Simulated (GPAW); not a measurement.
**ZnSe (Stilleite): optical spectrum from first principles**

Wanted: where ZnSe (Stilleite) starts to absorb, how strongly, and its refractive index.

Program: GPAW 26.7.0. Level of theory: DFT, LDA, plane-wave PAW (GPAW data sets), scalar-relativistic, RPA, optical limit. Results are calculated unless marked as measured.

This is a report of a sequence of runs, with most program output left out.

## Step 1: The starting structure

Symmetry: F-43m, No. 216, cubic system. Conventional cell: a = 5.668 Å, b = 5.668 Å, c = 5.668 Å, α = 90.00°, β = 90.00°, γ = 90.00°. Nearest to Se lie 4 Zn at 2.45 Å. Nearest to Zn lie 4 Se at 2.45 Å. Farther neighbours and most contacts between anions are not listed.

## Step 2: Ground state

The self-consistent density comes first; it also tells whether there is a gap, which decides the occupations and the need for a Drude term.

This step: DFT, LDA, plane-wave PAW (GPAW data sets), scalar-relativistic, ground state (GPAW 26.7.0).

The input, gs.py:

```python
from ase import Atoms
from ase.dft.bandgap import bandgap
from gpaw import GPAW, PW, FermiDirac

atoms = Atoms(['Se', 'Zn'],
              cell=[[0.000000000000, 2.833800000000, 2.833800000000],
                    [2.833800000000, 0.000000000000, 2.833800000000],
                    [2.833800000000, 2.833800000000, 0.000000000000]],
              scaled_positions=[[0.750000000000, 0.750000000000, 0.750000000000],
                                [0.000000000000, 0.000000000000, 0.000000000000]],
              pbc=[True, True, True])
atoms.calc = GPAW(mode=PW(500), xc='LDA', kpts={'size': (7, 7, 7), 'gamma': True},
                  occupations=FermiDirac(0.05), maxiter=150, txt='gs.txt')
print('energy (eV)', atoms.get_potential_energy())
print('Fermi level (eV)', atoms.calc.get_fermi_level())
print('valence electrons', atoms.calc.get_number_of_electrons())
print('gap (eV)', bandgap(atoms.calc, output=None)[0])
print('direct gap (eV)', bandgap(atoms.calc, direct=True, output=None)[0])
atoms.calc.write('gs.gpw')
```

Run with:

```sh
$ OMP_NUM_THREADS=1 python gs.py
```

It took 7.9 s on 1 thread of Arm Neoverse V1, shared host; peak memory 0.13 GiB.

This step gave:

```
energy                 : -7.438 eV
Fermi energy           : 4.105 eV
gap on the k-mesh      : 1.044 eV
direct gap on the mesh : 1.044 eV
electrons              : 18
```

There is a gap, 1.04 eV on this mesh (points off the mesh can give less), so no carriers' term is needed.

## Step 3: Bands for the response

The response needs many more empty bands than the density does.

This step: DFT, LDA, plane-wave PAW (GPAW data sets), scalar-relativistic, bands at fixed density (GPAW 26.7.0).

The input, nscf.py:

```python
from ase.dft.bandgap import bandgap
from gpaw import GPAW, FermiDirac

calc = GPAW('gs.gpw').fixed_density(kpts={'size': (12, 12, 12), 'gamma': True}, nbands=39, convergence={'bands': 33},
                                    occupations=FermiDirac(0.001), txt='nscf.txt')
print('gap (eV)', bandgap(calc, output=None)[0])
print('direct gap (eV)', bandgap(calc, direct=True, output=None)[0])
print('top band over the Fermi level (eV)', min(calc.get_eigenvalues(kpt=k)[32] for k in range(len(calc.get_ibz_k_points()))) - calc.get_fermi_level())
calc.write('full.gpw', mode='all')
```

Run with:

```sh
$ OMP_NUM_THREADS=1 python nscf.py
```

Elapsed: 2.7 min, on 1 thread; peak memory 0.21 GiB.

## Step 4: Dielectric function, RPA

Local fields let the induced charge screen the field inside the cell, which as a rule lowers ε, most along directions where the density is uneven.

This step: DFT, LDA, plane-wave PAW (GPAW data sets), scalar-relativistic, RPA, optical limit (GPAW 26.7.0).

The input, df.py:

```python
from gpaw.response.df import DielectricFunction

df = DielectricFunction('full.gpw', frequencies={'type': 'nonlinear', 'domega0': 0.03, 'omega2': 8},
                        ecut=50,
                        eta=0.1,
                        nbands=33,
                        txt='df.txt')
for direction in ['x']:
    df.get_dielectric_function(xc='RPA', direction=direction, filename=f'df_{direction}.csv')
```

Run with:

```sh
$ OMP_NUM_THREADS=1 python df.py
```

Run time: 11 s. Hardware: 1 thread; peak memory 0.23 GiB.

Read-outs, printed or worked out from the files:

```
electronic dielectric constant ε∞, mean over x, y and z (by symmetry where fewer were run) : 7.626
```

Some rows of df_x.csv (energy; Re and Im without local fields; Re and Im with them):

```text
0.000000, 8.364023, -0.000000, 7.625811, 0.000000
0.555532, 8.644360, 0.126570, 7.899290, 0.124383
1.143969, 7.839988, 1.170178, 7.043057, 1.180713
1.768324, 9.305891, 3.236896, 8.467874, 3.248999
2.431988, 9.529030, 2.193499, 8.515729, 2.152450
3.138794, 9.317686, 6.263772, 8.141796, 5.993891
3.893091, 5.481561, 7.022053, 4.339276, 6.714902
4.699832, 8.369220, 7.064387, 6.308433, 5.927492
5.564682, 0.805686, 11.752705, 0.896431, 9.680439
6.494155, 0.642456, 5.770437, 0.045460, 4.280478
7.495775, -3.240883, 5.990554, -1.834797, 5.302782
8.578281, -2.507299, 3.113989, -1.684400, 3.030299
9.751884, -1.402347, 2.271019, -0.868992, 2.032419
11.028587, -1.285118, 1.422108, -0.863985, 1.514572
12.422601, -0.734615, 0.910081, -0.517482, 0.982392
13.950874, -0.465096, 0.532797, -0.372106, 0.585353
15.633783, -0.070447, 0.482346, 0.044390, 0.446629
17.496047, 0.077768, 0.321075, 0.186343, 0.358873
19.567954, 0.272972, 0.324969, 0.398898, 0.362362
```

The Im ε, E ∥ x has structure finer than the step of the table below, so its rows give means over 0.5 eV, whole bins alone (the curve runs from 0 to 19.9 eV). Peaks (eV: height): 1.77: 3.25, 3.06: 6.70, 3.81: 8.68, 5.22: 14.4, 5.77: 12.1, 7.21: 6.87.

Sum at mesh points, not converged in k; values under the direct gap are tails of Lorentzian lines. Table of Im ε, E ∥ x by photon energy; means over each step:

| photon energy (eV) | Im ε, E ∥ x |
| --- | --- |
| 0.5 | 0.120 |
| 1.0 | 1.07 |
| 1.5 | 0.990 |
| 2.0 | 1.90 |
| 2.5 | 2.37 |
| 3.0 | 4.87 |
| 3.5 | 6.40 |
| 4.0 | 6.56 |
| 4.5 | 6.21 |
| 5.0 | 8.72 |
| 5.5 | 11.6 |
| 6.0 | 7.66 |
| 6.5 | 4.38 |
| 7.0 | 6.30 |
| 7.5 | 5.51 |
| 8.0 | 4.29 |
| 8.5 | 3.34 |
| 9.0 | 2.89 |
| 9.5 | 2.06 |
| 10.0 | 2.12 |
| 10.5 | 1.74 |
| 11.0 | 1.57 |
| 11.5 | 1.32 |
| 12.0 | 1.26 |
| 12.5 | 1.01 |
| 13.0 | 0.958 |
| 13.5 | 0.814 |
| 14.0 | 0.616 |
| 14.5 | 0.529 |
| 15.0 | 0.494 |
| 15.5 | 0.453 |
| 16.0 | 0.411 |
| 16.5 | 0.432 |
| 17.0 | 0.499 |
| 17.5 | 0.363 |
| 18.0 | 0.342 |
| 18.5 | 0.349 |
| 19.0 | 0.425 |
| 19.5 | 0.374 |

The reflectivity at normal incidence, E ∥ x has structure finer than the step of the table below, so its rows give means over 0.5 eV, whole bins alone (the curve runs from 0 to 19.9 eV). Peaks (eV: height): 5.87: 49.8, 7.44: 41.7, 8.39: 43.0, 9.42: 43.6, 10.17: 37.4, 12.26: 36.3, 13.86: 35.8.

Sum at mesh points, not converged in k. Reflectivity at normal incidence, E ∥ x against photon energy; means over each step:

photon energy (eV), reflectivity at normal incidence, E ∥ x (%) and a bar from the least value:
```
      0.5       22.5 ############
      1.0       23.1 ############
      1.5       24.2 #############
      2.0       23.7 #############
      2.5       25.9 ##############
      3.0       29.9 #################
      3.5       30.7 ##################
      4.0       28.5 ################
      4.5       28.2 ################
      5.0       33.8 ####################
      5.5       42.6 ##########################
      6.0       47.5 ##############################
      6.5       29.3 #################
      7.0       32.9 ####################
      7.5       40.8 #########################
      8.0       38.6 ########################
      8.5       41.3 ##########################
      9.0       39.4 ########################
      9.5       40.0 #########################
     10.0       34.3 #####################
     10.5       35.8 ######################
     11.0       34.4 #####################
     11.5       33.1 ####################
     12.0       34.0 ####################
     12.5       32.0 ###################
     13.0       31.2 ##################
     13.5       32.3 ###################
     14.0       32.7 ###################
     14.5       29.6 #################
     15.0       22.2 ############
     15.5       19.0 ##########
     16.0       15.0 #######
     16.5       10.4 ###
     17.0       11.3 ####
     17.5       12.0 #####
     18.0        7.5 #
     18.5        5.7 
     19.0        6.0 
     19.5        6.1
```

The Im ε, E ∥ x has structure finer than the step of the table below, so its rows give means over 1 eV, whole bins alone (the curve runs from 0 to 19.9 eV). Peaks (eV: height): without local fields 3.8: 9.22, 5.2: 18.7, 5.7: 14.4, 7.0: 9.03; with local fields 1.8: 3.25, 3.1: 6.70, 3.8: 8.68, 5.2: 14.4, 5.8: 12.1, 7.2: 6.87.

Sum at mesh points, not converged in k; values under the direct gap are tails of Lorentzian lines. Table of Im ε, E ∥ x by photon energy; means over each step:

| photon energy (eV) | without local fields | with local fields |
| --- | --- | --- |
| 1 | 0.705 | 0.707 |
| 2 | 1.86 | 1.85 |
| 3 | 4.58 | 4.36 |
| 4 | 7.26 | 6.73 |
| 5 | 11.4 | 9.10 |
| 6 | 8.88 | 7.55 |
| 7 | 7.80 | 5.80 |
| 8 | 4.70 | 4.29 |
| 9 | 2.75 | 2.77 |
| 10 | 2.06 | 1.99 |
| 11 | 1.45 | 1.54 |
| 12 | 1.09 | 1.20 |
| 13 | 0.856 | 0.948 |
| 14 | 0.596 | 0.651 |
| 15 | 0.501 | 0.478 |
| 16 | 0.482 | 0.421 |
| 17 | 0.443 | 0.463 |
| 18 | 0.336 | 0.335 |
| 19 | 0.358 | 0.399 |

The loss function −Im 1/ε at q → 0, E ∥ x has structure finer than the step of the table below, so its rows give means over 0.5 eV, whole bins alone (the curve runs from 0 to 19.9 eV). Peaks (eV: height): 14.77: 2.19, 15.83: 2.30, 17.50: 2.19.

Sum at mesh points, not converged in k; values under the direct gap are tails of Lorentzian lines. Table of loss function −Im 1/ε at q → 0, E ∥ x by energy loss; means over each step:

energy loss (eV), loss function −Im 1/ε at q → 0, E ∥ x and a bar:
```
      0.5       0.00 
      1.0       0.02 
      1.5       0.01 
      2.0       0.03 
      2.5       0.03 
      3.0       0.04 #
      3.5       0.06 #
      4.0       0.09 #
      4.5       0.08 #
      5.0       0.06 #
      5.5       0.09 #
      6.0       0.12 ##
      6.5       0.22 ###
      7.0       0.16 ##
      7.5       0.17 ##
      8.0       0.21 ###
      8.5       0.23 ###
      9.0       0.27 ####
      9.5       0.34 #####
     10.0       0.39 #####
     10.5       0.44 ######
     11.0       0.49 #######
     11.5       0.59 ########
     12.0       0.60 ########
     12.5       0.77 ##########
     13.0       0.83 ###########
     13.5       0.95 #############
     14.0       1.28 #################
     14.5       1.68 #######################
     15.0       2.01 ###########################
     15.5       2.19 ##############################
     16.0       2.20 ##############################
     16.5       1.76 ########################
     17.0       1.69 #######################
     17.5       2.06 ############################
     18.0       1.51 #####################
     18.5       1.23 #################
     19.0       1.23 #################
     19.5       1.29 ##################
```

At chosen wavelengths:

| wavelength (nm) | n | k | R (%) | 1/α |
| --- | --- | --- | --- | --- |
| 800 | 2.97 | 0.127 | 24.7 | 500 nm |
| 633 | 2.77 | 0.240 | 22.4 | 210 nm |
| 532 | 2.99 | 0.371 | 25.5 | 114 nm |
| 450 | 3.08 | 0.408 | 26.7 | 88 nm |
| 405 | 3.19 | 1.044 | 31.6 | 31 nm |
| 308 | 2.65 | 1.122 | 27.3 | 22 nm |
| 193 | 1.43 | 1.511 | 30.1 | 10 nm |

Below the direct gap, k and the depth come from the tails of the Lorentzian lines, not from transitions.

Rows near the edge hang on the gap, which this functional as a rule makes too small, and phonon-assisted absorption is left out.

## Step 5: What came out

```yaml
electronic_dielectric_constant_eps_infinity_mean_over_x_y_and_z_by_symmetry_where_fewer_were_run_rpa: 7.63
```

In words: At this level (LDA, RPA) ZnSe has ε∞ = 7.63 and n = 2.89 at 1550 nm. On the mesh the gap is 1.04 eV and the least direct gap 1.04 eV. Local fields change the static value along x from 8.36 to 7.63 (-9 %). Excitons and phonon-assisted transitions are missing; LDA gaps are as a rule too small, which pulls the onset down and ε∞ up. In this version of GPAW the matrix elements of the optical limit are incomplete, which can lower ε − 1 by up to a tenth where first-row anions or d states rule, and shift it by more in d metals. The sum runs over mesh points 0.16 Å⁻¹ apart with no interpolation, so peaks are partly noise of the mesh; over so small a direct gap single mesh points weigh heavily, so ε∞, n and their changes from run to run can be far off.

[Machine, clock and banner lines and Python warnings are left out of the logs.]

[Logs are printed without paths, hosts, clocks, repeated set-up lines and the standing remarks that a program may print on its own settings, such as how far it seeks lower states.]

[Hosts, paths, dates, database ids (printed as entryN), source tags and the programs' standing remarks are cut or masked in the printed files.]
